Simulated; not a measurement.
**GaN: what the settings do to the optical spectrum**

How far do the settings move the optical read-outs of GaN?

Calculated with an electronic-structure code; DFT, PBE, plane-wave PAW, default files, scalar-relativistic, independent-particle optical response without local fields.

**1. Starting point**

It takes space group F-43m (No. 216, cubic). Conventional cell: a = 4.507 Å, b = 4.507 Å, c = 4.507 Å, α = 90.00°, β = 90.00°, γ = 90.00°. Ga has 4 N at 1.95 Å nearest. Nearest to N lie 4 Ga at 1.95 Å. Farther neighbours and most contacts between anions are not listed.

**2. Spectrum**

With the density converged, the vertical transitions are summed over the zone.

Input file input.yaml:

```yaml
crystal:
  lattice:
    - [0.0, 2.2535006075, 2.2535006075]
    - [2.2535006075, 0.0, 2.2535006075]
    - [2.2535006075, 2.2535006075, 0.0]
  atoms:
    - { symbol: Ga, position: [0.0, 0.0, 0.0] }
    - { symbol: "N", position: [0.25, 0.25, 0.25] }
kpoints:
  mp_grid: { grid: [9, 9, 9] }
scf:
  occupations: { method: fixed }
hamiltonian:
  xc: pbe
  pseudopotentials: { kind: paw }
output:
  optics:
    e_range: [0, 14]
    de: 0.05
    sigma: 0.1
    nscf_kmesh: { grid: [10, 10, 10] }
    bands: { spectra_wanted_up_to: 14 }
```

Started as:

```sh
> dft run input.yaml --threads 4 --pin off --max-ram 8192MiB --backend cpu --events-out ev --progress --plain --runs-dir out
```

Numbers of over 12 decimals in the logs are rounded to 6 here.

The program printed:

```text
[...]
Crystal: 2 atoms, lattice volume = 22.888 Å³
Basis set: ecut = 420 eV, 459 PW (Γ)
Bands: 13, of which v1, the nominal top of the filled ones, is band 9 counted from 1 (8 counted from 0)
[...]
Space group: F-43m (ITA 216), of the structure as read, at distance tolerance 2.8e-5 Å
k-points: 35 of 729 (time reversal used)
[...]
preconditioner: auto → none  [insulator: Δε(μ)=1.714 eV  Ē_g=18.753 eV  n_scr=8 (ndim 8)  ℏωp=32.9 eV  f_vac=0.001  ε∞_Penn≈4.1]
[...]
SCF 1 converged in 8 iterations: F = -4167.897981 eV  dr2 = 2.22e-12
[...]
SCF converged after 8 iterations
Free energy (F): -4167.897981 eV
[...]
Fermi energy:    9.650016 eV
[...]
(head of the table of spectra)
# eps_inf(xx yy zz) = 6.092528 6.092528 6.092528
# eps_inf_bands = all
# eps_inf_summed_bands(xx yy zz) = 5.963001 5.963001 5.963001
# eps_inf_completed(xx yy zz) = 6.092528 6.092528 6.092528
# k_sum = mesh_cells
# eps2_relative_error = 0.0013
# eps_inf_relative_error = 0.0040
# f_sum_n_eff(xx yy zz) = 7.198253 7.198253 7.198253 of n_electrons = 18.000000
# f_sum_n_eff_momentum_only(xx yy zz) = 6.903934 6.903934 6.903934
# n_bands = 18
# n_bands_set_by = photon_energy
# valid_up_to_ev = 19.412018
# evaluated_top_ev = 42.750000
# all_electron_strengths = true
# band_completion = completed
# lanczos_steps = 7
# wanted_up_to_ev = 14.000000
# change_inside_cells = 0.0004 (estimated)
```

The job ended after 7.7 s (4 threads of Intel Xeon at 2.50GHz (Skylake/Cascade Lake), shared host; peak memory 0.52 GiB).

Read-outs, printed or worked out from the files:

* electronic dielectric constant ε∞, mean over x, y and z (by symmetry where fewer were run): 6.093
* absorption onset, first axis (α over 10⁴ cm⁻¹, or the direct gap if that lies higher): 1.742 eV
* main peak of Im epsilon, first axis: 9.017 eV
* photocurrent from vertical transitions in a film 500 nm thick on a perfect mirror (two passes), AM1.5G, no front reflection, all carriers collected: 20.79 mA/cm²
* least direct gap on the mesh: 1.717 eV
* bands summed: 18
* spectra valid up to: 19.41 eV
* program's estimate of the k-sum error in Im epsilon: 0.13 %
* electrons in the f-sum: 7.198

The Im ε, any direction has structure finer than the step of the table below, so its rows give means over 0.5 eV, whole bins alone (the curve runs from 0 to 14 eV). Peaks (eV: height): 7.25: 8.42, 9.00: 9.93, 11.40: 8.12.

The Im ε, any direction by photon energy; means over each step:

```csv
photon energy (eV),"Im ε, any direction"
1.0,0
1.5,0.0409
2.0,0.885
2.5,1.33
3.0,1.53
3.5,1.70
4.0,1.89
4.5,2.16
5.0,2.66
5.5,4.15
6.0,5.45
6.5,8.01
7.0,8.30
7.5,7.99
8.0,5.22
8.5,3.44
9.0,8.12
9.5,7.51
10.0,6.11
10.5,4.62
11.0,5.11
11.5,7.24
12.0,5.09
12.5,3.38
13.0,2.51
13.5,2.02
```

**3. Scissors of 0.4 eV**

The gap is opened by hand; the transitions move up and the static response falls.

Changes to input.yaml since step 2:

```diff
@@ -20,2 +20,3 @@
     sigma: 0.1
+    scissors: 0.4
     nscf_kmesh: { grid: [10, 10, 10] }
```

The program printed:

```text
[...]
Crystal: 2 atoms, lattice volume = 22.888 Å³
Basis set: ecut = 420 eV, 459 PW (Γ)
Bands: 13, of which v1, the nominal top of the filled ones, is band 9 counted from 1 (8 counted from 0)
[...]
k-points: 35 of 729 (time reversal used)
[...]
SCF 1 converged in 8 iterations: F = -4167.897981 eV  dr2 = 2.22e-12
[...]
SCF converged after 8 iterations
Free energy (F): -4167.897981 eV
[...]
Fermi energy:    9.650016 eV
[...]
(head of the table of spectra)
# eps_inf(xx yy zz) = 5.795579 5.795579 5.795579
# eps_inf_bands = all
# eps_inf_summed_bands(xx yy zz) = 5.666993 5.666993 5.666993
# eps_inf_completed(xx yy zz) = 5.795579 5.795579 5.795579
# k_sum = mesh_cells
# eps2_relative_error = 0.0013
# eps_inf_relative_error = 0.0044
# f_sum_n_eff(xx yy zz) = 7.198253 7.198253 7.198253 of n_electrons = 18.000000
# f_sum_n_eff_momentum_only(xx yy zz) = 6.903934 6.903934 6.903934
# n_bands = 18
# n_bands_set_by = photon_energy
# valid_up_to_ev = 19.812018
# evaluated_top_ev = 43.150000
# all_electron_strengths = true
# band_completion = completed
# lanczos_steps = 6
# wanted_up_to_ev = 14.000000
# change_inside_cells = 0.0003 (estimated)
```

Elapsed: 10 s, on 4 threads; peak memory 0.51 GiB.

Read-outs, printed or worked out from the files:

| Property | Result |
| --- | --- |
| electronic dielectric constant ε∞, mean over x, y and z (by symmetry where fewer were run) | 5.796 |
| absorption onset, first axis (α over 10⁴ cm⁻¹, or the direct gap if that lies higher) | 2.124 eV |
| main peak of Im epsilon, first axis | 9.417 eV |
| photocurrent from vertical transitions in a film 500 nm thick on a perfect mirror (two passes), AM1.5G, no front reflection, all carriers collected | 11.63 mA/cm² |
| least direct gap on the mesh | 2.117 eV |
| spectra valid up to | 19.81 eV |

The runs together. Im ε against photon energy; read off at these points:

```csv
photon energy (eV),base run,scissors of 0.4 eV
1.500,2.5e-4,0
1.750,0.330,0
2.000,0.944,0.0149
2.250,1.19,0.665
2.500,1.33,1.06
2.750,1.44,1.25
3.000,1.53,1.38
3.250,1.62,1.48
3.500,1.70,1.57
3.750,1.79,1.65
4.000,1.89,1.74
4.250,2.01,1.83
4.500,2.16,1.93
4.750,2.35,2.06
5.000,2.63,2.23
5.250,3.07,2.45
5.500,4.06,2.78
5.750,5.16,3.36
6.000,5.04,4.81
6.250,6.85,5.04
6.500,8.29,5.62
6.750,8.19,7.74
7.000,8.29,8.23
7.250,8.42,8.21
7.500,8.13,8.36
7.650,7.57,8.42
7.750,7.07,8.38
8.000,5.23,7.79
8.250,3.39,6.48
8.500,3.21,4.30
8.750,4.49,3.03
9.000,9.93,3.64
9.250,7.89,6.38
9.400,7.50,9.93
9.500,7.45,9.32
9.750,7.47,7.50
10.000,6.11,7.42
10.250,4.76,7.09
10.500,4.48,5.37
10.750,4.94,4.55
11.000,4.97,4.60
11.250,6.08,4.87
11.400,8.12,4.97
11.500,7.78,5.17
11.750,6.14,7.69
12.000,5.08,7.09
12.250,4.08,5.65
12.500,3.35,4.73
12.750,2.89,3.68
13.000,2.49,3.16
13.250,2.17,2.75
13.500,2.00,2.34
13.750,1.90,2.10
14.000,1.47,1.96
```

ε∞ goes from 6.09 to 5.80, the least direct gap goes from 1.72 to 2.12 eV, the onset goes from 1.74 to 2.12 eV and the main peak goes from 9.02 to 9.42 eV, at 1.4 times the base run's time.

**4. Scissors of 0.8 eV**

A scissors shift moves all empty bands up rigidly, as a cheap stand-in for the quasiparticle correction.

Changes to input.yaml since step 3:

```diff
@@ -20,3 +20,3 @@
     sigma: 0.1
-    scissors: 0.4
+    scissors: 0.8
     nscf_kmesh: { grid: [10, 10, 10] }
```

The program printed:

```text
[...]
Crystal: 2 atoms, lattice volume = 22.888 Å³
Basis set: ecut = 420 eV, 459 PW (Γ)
Bands: 13, of which v1, the nominal top of the filled ones, is band 9 counted from 1 (8 counted from 0)
[...]
k-points: 35 of 729 (time reversal used)
[...]
SCF 1 converged in 8 iterations: F = -4167.897981 eV  dr2 = 2.22e-12
[...]
SCF converged after 8 iterations
Free energy (F): -4167.897981 eV
[...]
Fermi energy:    9.650016 eV
[...]
(head of the table of spectra)
# eps_inf(xx yy zz) = 5.540485 5.540485 5.540485
# eps_inf_bands = all
# eps_inf_summed_bands(xx yy zz) = 5.412832 5.412832 5.412832
# eps_inf_completed(xx yy zz) = 5.540485 5.540485 5.540485
# k_sum = mesh_cells
# eps2_relative_error = 0.0013
# eps_inf_relative_error = 0.0045
# f_sum_n_eff(xx yy zz) = 7.198253 7.198253 7.198253 of n_electrons = 18.000000
# f_sum_n_eff_momentum_only(xx yy zz) = 6.903934 6.903934 6.903934
# n_bands = 18
# n_bands_set_by = photon_energy
# valid_up_to_ev = 20.212018
# evaluated_top_ev = 43.550000
# all_electron_strengths = true
# band_completion = completed
# lanczos_steps = 6
# wanted_up_to_ev = 14.000000
# change_inside_cells = 0.0002 (estimated)
```

The job ended after 11 s (4 threads; peak memory 0.51 GiB; 33 s of CPU time).

This step gave:

- electronic dielectric constant ε∞, mean over x, y and z (by symmetry where fewer were run): 5.540
- absorption onset, first axis (α over 10⁴ cm⁻¹, or the direct gap if that lies higher): 2.517 eV
- main peak of Im epsilon, first axis: 9.817 eV
- photocurrent from vertical transitions in a film 500 nm thick on a perfect mirror (two passes), AM1.5G, no front reflection, all carriers collected: 5.761 mA/cm²
- least direct gap on the mesh: 2.517 eV
- spectra valid up to: 20.21 eV

The Im ε has structure finer than the step of the table below, so its rows give means over 0.5 eV, whole bins alone (the curve runs from 0 to 14 eV). Peaks (eV: height): base run 7.25: 8.42, 9.00: 9.93, 11.40: 8.12; scissors of 0.8 eV 8.05: 8.42, 9.80: 9.93, 12.20: 8.12.

The runs together. Im ε against photon energy; means over each step:

```csv
photon energy (eV),base run,scissors of 0.8 eV
1.0,0,0
1.5,0.0409,0
2.0,0.885,0
2.5,1.33,0.297
3.0,1.53,1.13
3.5,1.70,1.42
4.0,1.89,1.60
4.5,2.16,1.77
5.0,2.66,1.99
5.5,4.15,2.32
6.0,5.45,3.03
6.5,8.01,4.82
7.0,8.30,6.50
7.5,7.99,8.23
8.0,5.22,8.36
8.5,3.44,7.23
9.0,8.12,3.88
9.5,7.51,4.84
10.0,6.11,8.50
10.5,4.62,7.30
11.0,5.11,5.12
11.5,7.24,4.75
12.0,5.09,6.13
12.5,3.38,6.53
13.0,2.51,4.31
13.5,2.02,2.99
```

ε∞ goes from 6.09 to 5.54, the least direct gap goes from 1.72 to 2.52 eV, the onset goes from 1.74 to 2.52 eV and the main peak goes from 9.02 to 9.82 eV, at 1.5 times the base run's time.

**5. Scissors of 1.2 eV**

Changes to input.yaml since step 4:

```diff
@@ -20,3 +20,3 @@
     sigma: 0.1
-    scissors: 0.8
+    scissors: 1.2
     nscf_kmesh: { grid: [10, 10, 10] }
```

The program printed:

```text
[...]
Crystal: 2 atoms, lattice volume = 22.888 Å³
Basis set: ecut = 420 eV, 459 PW (Γ)
Bands: 13, of which v1, the nominal top of the filled ones, is band 9 counted from 1 (8 counted from 0)
[...]
k-points: 35 of 729 (time reversal used)
[...]
SCF 1 converged in 8 iterations: F = -4167.897981 eV  dr2 = 2.22e-12
[...]
SCF converged after 8 iterations
Free energy (F): -4167.897981 eV
[...]
Fermi energy:    9.650016 eV
[...]
(head of the table of spectra)
# eps_inf(xx yy zz) = 5.317299 5.317299 5.317299
# eps_inf_bands = all
# eps_inf_summed_bands(xx yy zz) = 5.190562 5.190562 5.190562
# eps_inf_completed(xx yy zz) = 5.317299 5.317299 5.317299
# k_sum = mesh_cells
# eps2_relative_error = 0.0013
# eps_inf_relative_error = 0.0045
# f_sum_n_eff(xx yy zz) = 7.198253 7.198253 7.198253 of n_electrons = 18.000000
# f_sum_n_eff_momentum_only(xx yy zz) = 6.903934 6.903934 6.903934
# n_bands = 18
# n_bands_set_by = photon_energy
# valid_up_to_ev = 20.612018
# evaluated_top_ev = 43.950000
# all_electron_strengths = true
# band_completion = completed
# lanczos_steps = 6
# wanted_up_to_ev = 14.000000
# change_inside_cells = 0.0002 (estimated)
```

Wall time 10 s (4 threads); peak memory 0.5 GiB; 32 s of CPU time.

This step gave:

| Property | Result |
| --- | --- |
| electronic dielectric constant ε∞, mean over x, y and z (by symmetry where fewer were run) | 5.317 |
| absorption onset, first axis (α over 10⁴ cm⁻¹, or the direct gap if that lies higher) | 2.917 eV |
| main peak of Im epsilon, first axis | 10.22 eV |
| photocurrent from vertical transitions in a film 500 nm thick on a perfect mirror (two passes), AM1.5G, no front reflection, all carriers collected | 2.266 mA/cm² |
| least direct gap on the mesh | 2.917 eV |
| spectra valid up to | 20.61 eV |

The Im ε has structure finer than the step of the table below, so its rows give means over 0.5 eV, whole bins alone (the curve runs from 0 to 14 eV). Peaks (eV: height): base run 7.25: 8.42, 9.00: 9.93, 11.40: 8.12; scissors of 1.2 eV 8.45: 8.42, 10.20: 9.93, 12.60: 8.12.

The runs together. Table of Im ε by photon energy; means over each step:

```
photon energy (eV)  base run  scissors of 1.2 eV
               1.0         0                   0
               1.5    0.0409                   0
               2.0     0.885                   0
               2.5      1.33              1.5e-4
               3.0      1.53               0.485
               3.5      1.70                1.21
               4.0      1.89                1.46
               4.5      2.16                1.64
               5.0      2.66                1.81
               5.5      4.15                2.04
               6.0      5.45                2.42
               6.5      8.01                3.32
               7.0      8.30                5.02
               7.5      7.99                7.14
               8.0      5.22                8.23
               8.5      3.44                8.32
               9.0      8.12                6.65
               9.5      7.51                3.48
              10.0      6.11                6.15
              10.5      4.62                8.04
              11.0      5.11                7.03
              11.5      7.24                4.79
              12.0      5.09                4.84
              12.5      3.38                6.69
              13.0      2.51                5.99
              13.5      2.02                3.96
```

ε∞ goes from 6.09 to 5.32, the least direct gap goes from 1.72 to 2.92 eV, the onset goes from 1.74 to 2.92 eV and the main peak goes from 9.02 to 10.2 eV, at 1.4 times the base run's time.

**6. Scissors of 1.6 eV**

Changes to input.yaml since step 5:

```diff
@@ -20,3 +20,3 @@
     sigma: 0.1
-    scissors: 1.2
+    scissors: 1.6
     nscf_kmesh: { grid: [10, 10, 10] }
```

The program printed:

```text
[...]
Crystal: 2 atoms, lattice volume = 22.888 Å³
Basis set: ecut = 420 eV, 459 PW (Γ)
Bands: 13, of which v1, the nominal top of the filled ones, is band 9 counted from 1 (8 counted from 0)
[...]
k-points: 35 of 729 (time reversal used)
[...]
SCF 1 converged in 8 iterations: F = -4167.897981 eV  dr2 = 2.22e-12
[...]
SCF converged after 8 iterations
Free energy (F): -4167.897981 eV
[...]
Fermi energy:    9.650016 eV
[...]
(head of the table of spectra)
# eps_inf(xx yy zz) = 5.119627 5.119627 5.119627
# eps_inf_bands = all
# eps_inf_summed_bands(xx yy zz) = 4.974073 4.974073 4.974073
# eps_inf_completed(xx yy zz) = 5.119627 5.119627 5.119627
# k_sum = mesh_cells
# eps2_relative_error = 0.0013
# eps_inf_relative_error = 0.0050
# f_sum_n_eff(xx yy zz) = 6.864865 6.864865 6.864865 of n_electrons = 18.000000
# f_sum_n_eff_momentum_only(xx yy zz) = 6.689500 6.689500 6.689500
# n_bands = 17
# n_bands_set_by = photon_energy
# valid_up_to_ev = 20.076830
# evaluated_top_ev = 43.300000
# all_electron_strengths = true
# band_completion = completed
# lanczos_steps = 6
# wanted_up_to_ev = 14.000000
# change_inside_cells = 0.0004 (estimated)
```

Wall time 11 s (4 threads); peak memory 0.5 GiB; 33 s of CPU time.

Numbers from this step:

```
electronic dielectric constant ε∞, mean over x, y and z (by symmetry where fewer were run)                                                          : 5.120
absorption onset, first axis (α over 10⁴ cm⁻¹, or the direct gap if that lies higher)                                                               : 3.317 eV
main peak of Im epsilon, first axis                                                                                                                 : 10.62 eV
photocurrent from vertical transitions in a film 500 nm thick on a perfect mirror (two passes), AM1.5G, no front reflection, all carriers collected : 0.7596 mA/cm²
least direct gap on the mesh                                                                                                                        : 3.317 eV
bands summed                                                                                                                                        : 17
spectra valid up to                                                                                                                                 : 20.08 eV
electrons in the f-sum                                                                                                                              : 6.865
```

[end of part 1 of 2]

[Logs are printed without paths, hosts, clocks, repeated set-up lines and the standing remarks that a program may print on its own settings, such as how far it seeks lower states.]

[Hosts, paths, dates, database ids (printed as entryN), source tags and the programs' standing remarks are cut or masked in the printed files.]
